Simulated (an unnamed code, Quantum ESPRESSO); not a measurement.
# CaH2O2 (Portlandite): modes at Γ and the response to a field, part 4 of 4

Which modes does CaH2O2 (Portlandite) have at the zone centre?

Quantum ESPRESSO 7.5; DFT LDA, scalar-relativistic, plane waves, JTH PAW pseudopotentials.

So far, highest optical zone-centre mode (no LO-TO term) (cm⁻¹): 3625 in steps 6, 7 and 8.

## Step 12: The same in the unnamed code

The same cell goes through another code, with its own cutoff. The potentials differ. Its k mesh is centred on Γ.

This step: DFT LDA, scalar-relativistic, plane waves, PAW (unnamed code).

Input file input.yaml:

```yaml
crystal:
  lattice:
    - [3.4885883823, 0.0, 0.0]
    - [-1.7442941909, 3.0212061625, 0.0]
    - [0.0, 0.0, 4.595890132]
  atoms:
    - { symbol: Ca, position: [0.0, 0.0, 0.0] }
    - { symbol: H, position: [0.3333333333, 0.6666666667, 0.5391087121] }
    - { symbol: H, position: [0.6666666667, 0.3333333333, 0.4608912879] }
    - { symbol: O, position: [0.3333333333, 0.6666666667, 0.7523155035] }
    - { symbol: O, position: [0.6666666667, 0.3333333333, 0.2476844965] }
kpoints:
  mp_grid: { grid: [6, 6, 4] }
hamiltonian:
  xc: lda
scf:
  occupations: { method: fixed }
output:
  eigenvalues: true
phonons:
  method: dfpt
  dielectric: true
  rigid_motions: translations
```

Launch:

```
$ dft run input.yaml --threads 4 --pin off --max-ram 8192MiB --backend cpu --events-out ev --progress --plain --runs-dir out
```

Numbers of over 12 decimals in the logs are rounded to 6 here.

The log of the run:

```text
Engine: dft, aarch64-unknown-linux-gnu
Pseudopotentials: kind: paw
Pseudopotential: Ca, paw, valence charge 10, recommended cutoff 420 eV (normal), Ca.paw
Pseudopotential: H, paw, valence charge 1, recommended cutoff 420 eV (normal), H.paw
Pseudopotential: O, paw, valence charge 6, recommended cutoff 420 eV (normal), O.paw
Functional definition: SPW92
  exchange = slater_x
  correlation = pw_c
Crystal: 5 atoms, lattice volume = 48.440 Å³
Basis set: ecut = 420 eV, 957 PW (Γ), exchange–correlation on 48×48×64 points (8 copies of the dense FFT grid, shifted against one another)
Bands: 17, of which v1, the nominal top of the filled ones, is band 12 counted from 1 (11 counted from 0)
Symmetry: 12 space group operations
k-points: 47 of 144 (irreducible under 2 space group operations, time reversal used)
Non-local potential: Ca, projectors of the file, l = 0: 3, l = 1: 2, l = 2: 2
Non-local potential: H, projectors of the file, l = 0: 2, l = 1: 1
Non-local potential: O, projectors of the file, l = 0: 2, l = 1: 2, l = 2: 1
PAW form: soft (Blöchl's): semilocal exchange-correlation on the pseudo side does not see the compensation charge
PAW frozen core: Ca, regenerated for the run's functional, and the local potential with it (the file was generated under x = pbe(κ = 0.804, μ = 0.219515), c = pbe(β = 0.066725))
PAW frozen core: O, regenerated for the run's functional, and the local potential with it (the file was generated under x = pbe(κ = 0.804, μ = 0.219515), c = pbe(β = 0.066725))
PAW one-centre angular grid: Ca, 110 points (default); XC on 64 Gauss nodes
PAW one-centre angular grid: H, 110 points (default); XC on 64 Gauss nodes
PAW one-centre angular grid: O, 110 points (default); XC on 64 Gauss nodes
Initial density: superposition of atomic densities (neutral atoms: chi_scale 0, normalization atom), corrected by the library's trained network
Initial wavefunctions: pseudopotential atomic-orbital guess
Functional: x = slater, c = lda
SCF iter   1: F=—  HF=-2919.093760 eV  |F-HF|=—  |Δ(HF+E_count)|=         —  Δρ=1.39e-2  dr2=8.07e-2  ethr=1.77e-3  ⟨swp⟩=4.9  Hψ=3977  notcnv=0  defer=113
preconditioner: auto → none  [insulator: Δε(μ)=4.240 eV  Ē_g=16.986 eV  n_scr=8 (ndim 8)  ℏωp=25.0 eV  f_vac=0.030  ε∞_Penn≈3.2]
SCF iter   2: F=—  HF=-2919.071586 eV  |F-HF|=—  |Δ(HF+E_count)|=   2.22e-2  Δρ=7.95e-3  dr2=1.66e-2  ethr=3.36e-4  ⟨swp⟩=2.0  Hψ=1554  notcnv=0  defer=139
SCF iter   3: F=—  HF=-2919.066791 eV  |F-HF|=—  |Δ(HF+E_count)|=   4.79e-3  Δρ=2.55e-3  dr2=1.86e-3  ethr=6.90e-5  ⟨swp⟩=2.3  Hψ=1202  notcnv=0  defer=141
SCF iter   4: F=—  HF=-2919.066219 eV  |F-HF|=—  |Δ(HF+E_count)|=   5.73e-4  Δρ=6.23e-4  dr2=6.75e-5  ethr=7.76e-6  ⟨swp⟩=2.1  Hψ=1094  notcnv=0  defer=139
SCF iter   5: F=—  HF=-2919.066195 eV  |F-HF|=—  |Δ(HF+E_count)|=   2.37e-5  Δρ=9.28e-5  dr2=2.65e-6  ethr=2.81e-7  ⟨swp⟩=2.6  Hψ=1255  notcnv=0  defer=106
SCF iter   6: F=—  HF=-2919.066195 eV  |F-HF|=—  |Δ(HF+E_count)|=   4.68e-7  Δρ=9.32e-6  dr2=2.04e-8  ethr=1.10e-8  ⟨swp⟩=2.1  Hψ=1145  notcnv=0  defer=66
SCF iter   7: F=—  HF=-2919.066195 eV  |F-HF|=—  |Δ(HF+E_count)|=   2.16e-9  Δρ=2.75e-6  dr2=5.12e-9  ethr=8.49e-11  ⟨swp⟩=2.7  Hψ=1415  notcnv=0  defer=66
SCF iter   8: F=—  HF=-2919.066195 eV  |F-HF|=—  |Δ(HF+E_count)|=   2.04e-9  Δρ=6.57e-7  dr2=1.49e-10  ethr=2.13e-11  ⟨swp⟩=2.1  Hψ=1265  notcnv=0  defer=66
SCF iter   9: F=-2919.066195 eV  HF=-2919.066195 eV  |F-HF|=3.18e-12  |Δ(HF+E_count)|=  4.32e-11  Δρ=9.54e-8  dr2=4.13e-12  ethr=1.00e-12  ⟨swp⟩=12.8  Hψ=5953  notcnv=0
SCF 1 converged in 9 iterations: F = -2919.066195 eV  dr2 = 4.13e-12
  greatest PAW one-centre occupation: 0.996 electrons in one spin orbital (limit 2), on the Ca atom at site 0 (counted from 0), in its partial waves of l = 0
DFPT response loops at Γ: preconditioner auto → none (the input reference at scf.mixing.eps_inf says where Resta's filter doesn't serve); β = 0.50; Broyden in place of MSR1
── the response to a field inside a basis, on 6×6×4 k-points: an SCF that follows is theirs, and a resumed run solves both again ──
Bands: 13, of which v1, the nominal top of the filled ones, is band 12 counted from 1 (11 counted from 0)
k-points: 42 of 144 (irreducible under 4 space group operations)
Initial density: handed on by an earlier stage of this run
Initial wavefunctions: pseudopotential atomic-orbital guess (no wavefunctions were taken with the density)
Eigensolver: Dense (42 Hₖ)
SCF iter   1: F=—  HF=-2919.077492 eV  |F-HF|=—  |Δ(HF+E_count)|=         —  Δρ=9.35e-4  dr2=6.15e-5  ethr=1.00e-1
preconditioner: auto → none  [insulator: Δε(μ)=4.826 eV  Ē_g=15.433 eV  n_scr=8 (ndim 8)  ℏωp=25.0 eV  f_vac=0.026  ε∞_Penn≈3.6]
SCF iter   2: F=—  HF=-2919.077479 eV  |F-HF|=—  |Δ(HF+E_count)|=   1.26e-5  Δρ=4.31e-4  dr2=2.30e-5  ethr=2.56e-7
SCF iter   3: F=—  HF=-2919.077478 eV  |F-HF|=—  |Δ(HF+E_count)|=   1.51e-6  Δρ=2.12e-4  dr2=6.34e-6  ethr=9.56e-8
SCF iter   4: F=-2919.077476 eV  HF=-2919.077476 eV  |F-HF|=8.47e-10  |Δ(HF+E_count)|=   1.54e-6  Δρ=1.55e-5  dr2=3.26e-8  ethr=2.64e-8
SCF 1 converged in 4 iterations: F = -2919.077476 eV  dr2 = 3.26e-8
DFPT response loops at Γ: mixed as the last ones told, above
SCF converged after 9 iterations
Free energy (F): -2919.066195 eV
Harris-Foulkes:  -2919.066195 eV  (|F-HF|=3.18e-12)
Internal energy: -2919.066195 eV  (E = F + TS)
E sigma→0 (E₀):  -2919.066195 eV
Fermi energy:    3.690714 eV
--- Per-component energies (eV) ---
  E_band       = -183.440519
  E_kinetic    = 657.266424
  E_local      = -1527.782167  (includes V_loc(G=0)·N_el)
  E_nonlocal   = 170.630414
  E_hartree    = 519.714910
  E_xc         = -299.042617
  E_vxc        = -381.088236  (∫ρ·V_xc dr)
  E_paw        = -1112.502125  (= ΣΔE_a)
  E_vpaw       = -141.899573  (= ΣTr[D̂ρ^β])
  E_aug_tail   = 0.002749  (compensation charges beyond the density's cutoff)
  E_ewald      = -1327.830792
  E_core_change = 0.477009  (= ΣΔE_core)
  E_smearing   = -0.000000  (= −TS)
  E_closure    = 0.000000  (closes the sum)
  Σ components = -2919.066195   (vs F -2919.066195, Δ=0.00e0)
--- Band table (eV; the first three rows and the last of 47) ---
  k-point 0: bands = [... 8 lower, 2.3257, 2.3257, 3.6907, 3.6907, 8.0818, 11.2027, 11.6378, 11.7340, ... 1 higher]
  k-point 1: bands = [... 8 lower, 2.4372, 2.4372, 3.5367, 3.5367, 8.8330, 10.8825, 11.6009, 11.6009, ... 1 higher]
  k-point 2: bands = [... 8 lower, 2.5890, 2.5890, 3.3424, 3.3424, 9.8560, 10.7373, 11.4751, 11.4751, ... 1 higher]
  k-point 46: bands = [... 8 lower, 1.9603, 2.4112, 2.7034, 3.3036, 10.4395, 11.0313, 11.2966, 12.8936, ... 1 higher]
--- Phonons (Γ-DFPT): 6 representative perturbations + reference, on 47 of 144 k-points (Σ response iterations 19) ---
  k mesh reduced under 2 symmetry operations, with k and −k counted as one. Each operation leaves every solved perturbation unchanged. A smaller set is not considered because the run solves the response to a homogeneous field
  ASR residual: 4.654e-5 → 0.000e0 eV/Å²; symmetrization residual: 2.771e-6 eV/Å²
  ASR residual per site (eV/Å²): 4.65e-5 2.41e-5 2.41e-5 1.52e-5 1.52e-5
  Γ frequencies (cm⁻¹): 0.00 0.00 0.00 255.16 255.16 267.74 267.74 329.74 329.74 358.15 395.47 764.46 764.46 3561.25 3597.67
  ε∞ (high-frequency dielectric tensor):
        2.989704     0.000000     0.000000
        0.000000     2.989704     0.000000
        0.000000     0.000000     2.765290
  ε⁰ (static dielectric tensor: ions relaxed, cell fixed):
       17.416533     0.000000    -0.000000
        0.000000    17.416533     0.000000
       -0.000000     0.000000     4.784841
  ε⁰ − ε∞ (ionic part):
       14.426829     0.000000    -0.000000
        0.000000    14.426829     0.000000
       -0.000000     0.000000     2.019550
  softest optical mode at Γ: 255.16 cm⁻¹; the repairs (sum rule, projections) moved no ω² at Γ by more than (4.21 cm⁻¹)²
  Born effective charges Z* (e; rows j = field, columns β = displacement):
    site 0:
         2.41640    0.00000    0.00000
         0.00000    2.41640    0.00000
         0.00000    0.00000    2.11271
    site 1:
         0.46549    0.00000    0.00000
         0.00000    0.46549    0.00000
         0.00000    0.00000    0.43562
    site 2:
         0.46549    0.00000    0.00000
         0.00000    0.46549    0.00000
         0.00000    0.00000    0.43562
    site 3:
        -1.67369   -0.00000   -0.00000
        -0.00000   -1.67369   -0.00000
        -0.00000   -0.00000   -1.49197
    site 4:
        -1.67369   -0.00000   -0.00000
        -0.00000   -1.67369   -0.00000
        -0.00000   -0.00000   -1.49197
  Z* charge neutrality: 2.101e-3 e pre-enforcement
  solved inside a basis spanned on kpoints, on 6×6×4 k-points, its susceptibility summed on 10×10×6: ε∞ is read to err by 6.6e-3, Z* by 1.1e-2 e (field_mesh: kpoints solves on kpoints); Z* is corrected for what the basis lacks
  optical modes at Γ without the LO–TO term, one row a degenerate level:
      ω (cm⁻¹)  modes    IR ((D/Å)²/amu)
        255.16      2            42.5817
        267.74      2             0.0000
        329.74      2             0.1359
        358.15      1             5.7653
        395.47      1             0.0000
        764.46      2             0.0000
       3561.25      1             0.0000
       3597.67      1            11.9104
  optical modes at Γ + LO–TO along q̂ = [1.0000, 0.0000, 0.0000]:
      ω (cm⁻¹)  modes    IR ((D/Å)²/amu)
        255.16      1            21.2909
        267.74      2             0.0000
        329.50      1             0.0018
        329.74      1             0.0680
        358.15      1             5.7653
        395.47      1             0.0000
        616.30      1            21.3571
        764.46      2             0.0000
[...]
optical modes at Γ + LO–TO along q̂ = [0.0000, 1.0000, 0.0000]:
      ω (cm⁻¹)  modes    IR ((D/Å)²/amu)
[...]
616.30      1            21.3571
        764.46      2             0.0000
       3561.25      1             0.0000
       3597.67      1            11.9104
  optical modes at Γ + LO–TO along q̂ = [0.0000, 0.0000, 1.0000]:
      ω (cm⁻¹)  modes    IR ((D/Å)²/amu)
        255.16      2            42.5817
        267.74      2             0.0000
        329.74      2             0.1359
        395.47      1             0.0000
        467.68      1             5.5966
        764.46      2             0.0000
       3561.25      1             0.0000
       3624.11      1            12.0790
```

Elapsed: 16 s, on 4 threads of Arm Neoverse V1, shared host; peak memory 0.47 GiB; 60 s of CPU time.

This step gave:

```
gap on the k-mesh                                : 4.391 eV
sum-rule residual before enforcement             : 4.65e-5 eV/Å²
miss of the charge sum rule                      : 0.002101 e
estimated error of the dielectric tensor         : 0.006596
estimated error of the Born charges              : 0.01143 e
highest optical zone-centre mode (no LO-TO term) : 3598 cm⁻¹
lowest optical zone-centre mode                  : 255.2 cm⁻¹
mean high-frequency dielectric constant          : 2.915
largest Born charge in size (third of the trace) : 2.315 e
mean static dielectric constant                  : 13.21
highest mode moved by the LO-TO term             : 3624 cm⁻¹
```

Transverse modes. Lines of the infrared spectrum (strongest = 100):

```
position (cm⁻¹)  label  IR intensity ((D/Å)²/amu), degenerate modes summed, relative
            255     Eu                                                           100
            268     Eg                                                           0.0
            330     Eu                                                           0.3
            358    A2u                                                            14
            396    A1g                                                           0.0
            764     Eg                                                           0.0
           3561    A1g                                                           0.0
           3598    A2u                                                            28
```

## Step 13: The two compared: QE JTH and the unnamed code, PAW

Numbers from this step:

```
root-mean-square difference : 23.25 cm⁻¹
largest difference          : 47.32 cm⁻¹
```

The 12 of 12 modes that differ most. Frequencies side by side:

```
q (reciprocal lattice)  mode  QE JTH (cm⁻¹)  unnamed, PAW (cm⁻¹)
                 0 0 0     4          207.8               255.2
                 0 0 0     5          207.8               255.2
                 0 0 0     6            267               267.7
                 0 0 0     7            267               267.7
                 0 0 0     8          322.4               329.7
                 0 0 0     9          322.4               329.7
                 0 0 0    10          358.8               358.1
                 0 0 0    11          396.1               395.5
                 0 0 0    12          749.6               764.5
                 0 0 0    13          749.6               764.5
                 0 0 0    14           3588                3561
                 0 0 0    15           3625                3598
```

The two runs side by side. Further quantities:

```
                                                                               quantity  QE JTH  unnamed, PAW
                                                                                mean ε∞   2.911        2.915
largest Born charge in size (e; the first before, the second after the charge sum rule)   2.314        2.315
```

At the zone centre the largest difference (acoustic modes at Γ apart) is 1 % of the highest mode, but 23 % of the mode at 208 cm⁻¹ on which it sits.

## Step 14: Results

```
space group after relaxation                                           : P-3m1
volume per atom                                                        : 9.69 Å³
gap on the k-mesh                                                      : 4.38 eV
highest optical zone-centre mode (no LO-TO term)                       : 3625 cm⁻¹
lowest optical zone-centre mode                                        : 207.8 cm⁻¹
highest mode moved by the LO-TO term                                   : 3650 cm⁻¹
mean high-frequency dielectric constant                                : 2.91
largest Born charge in size (third of the trace)                       : 2.31 e
mean static dielectric constant                                        : 17.6
imaginary optical modes at the zone centre (no q mesh in this session) : none
largest difference from the unnamed code, PAW                                    : 47.3 cm⁻¹
```

What this shows: At the LDA level the optical modes of CaH2O2 (Portlandite) at the zone centre (no LO-TO term) run from 208 to 3625 cm⁻¹. Along the directions run, the highest mode that the macroscopic field moves lies at 3650 cm⁻¹. Lattice motion raises the mean dielectric constant from 2.911 to 17.64. Of the 12 optical modes, 6 are infrared active alone and 6 are Raman active alone; inversion symmetry keeps the two sets apart. QE JTH and the unnamed code, PAW differ by 23.2 cm⁻¹ in the root mean square and by 47.3 cm⁻¹ at most, 1.3 % of the highest mode compared (acoustic modes at Γ left out); the two use different potentials, and the cell was not relaxed for the second set. These are harmonic frequencies at zero temperature: anharmonic shifts and linewidths and thermal expansion are left out.

[Host names and launcher messages were left out of these logs when they were recorded.]

[Logs are printed without paths, hosts, clocks, repeated set-up lines and the standing remarks that a program may print on its own settings, such as how far it seeks lower states.]

[Hosts, paths, dates, database ids (printed as entryN), source tags and the programs' standing remarks are cut or masked in the printed files.]
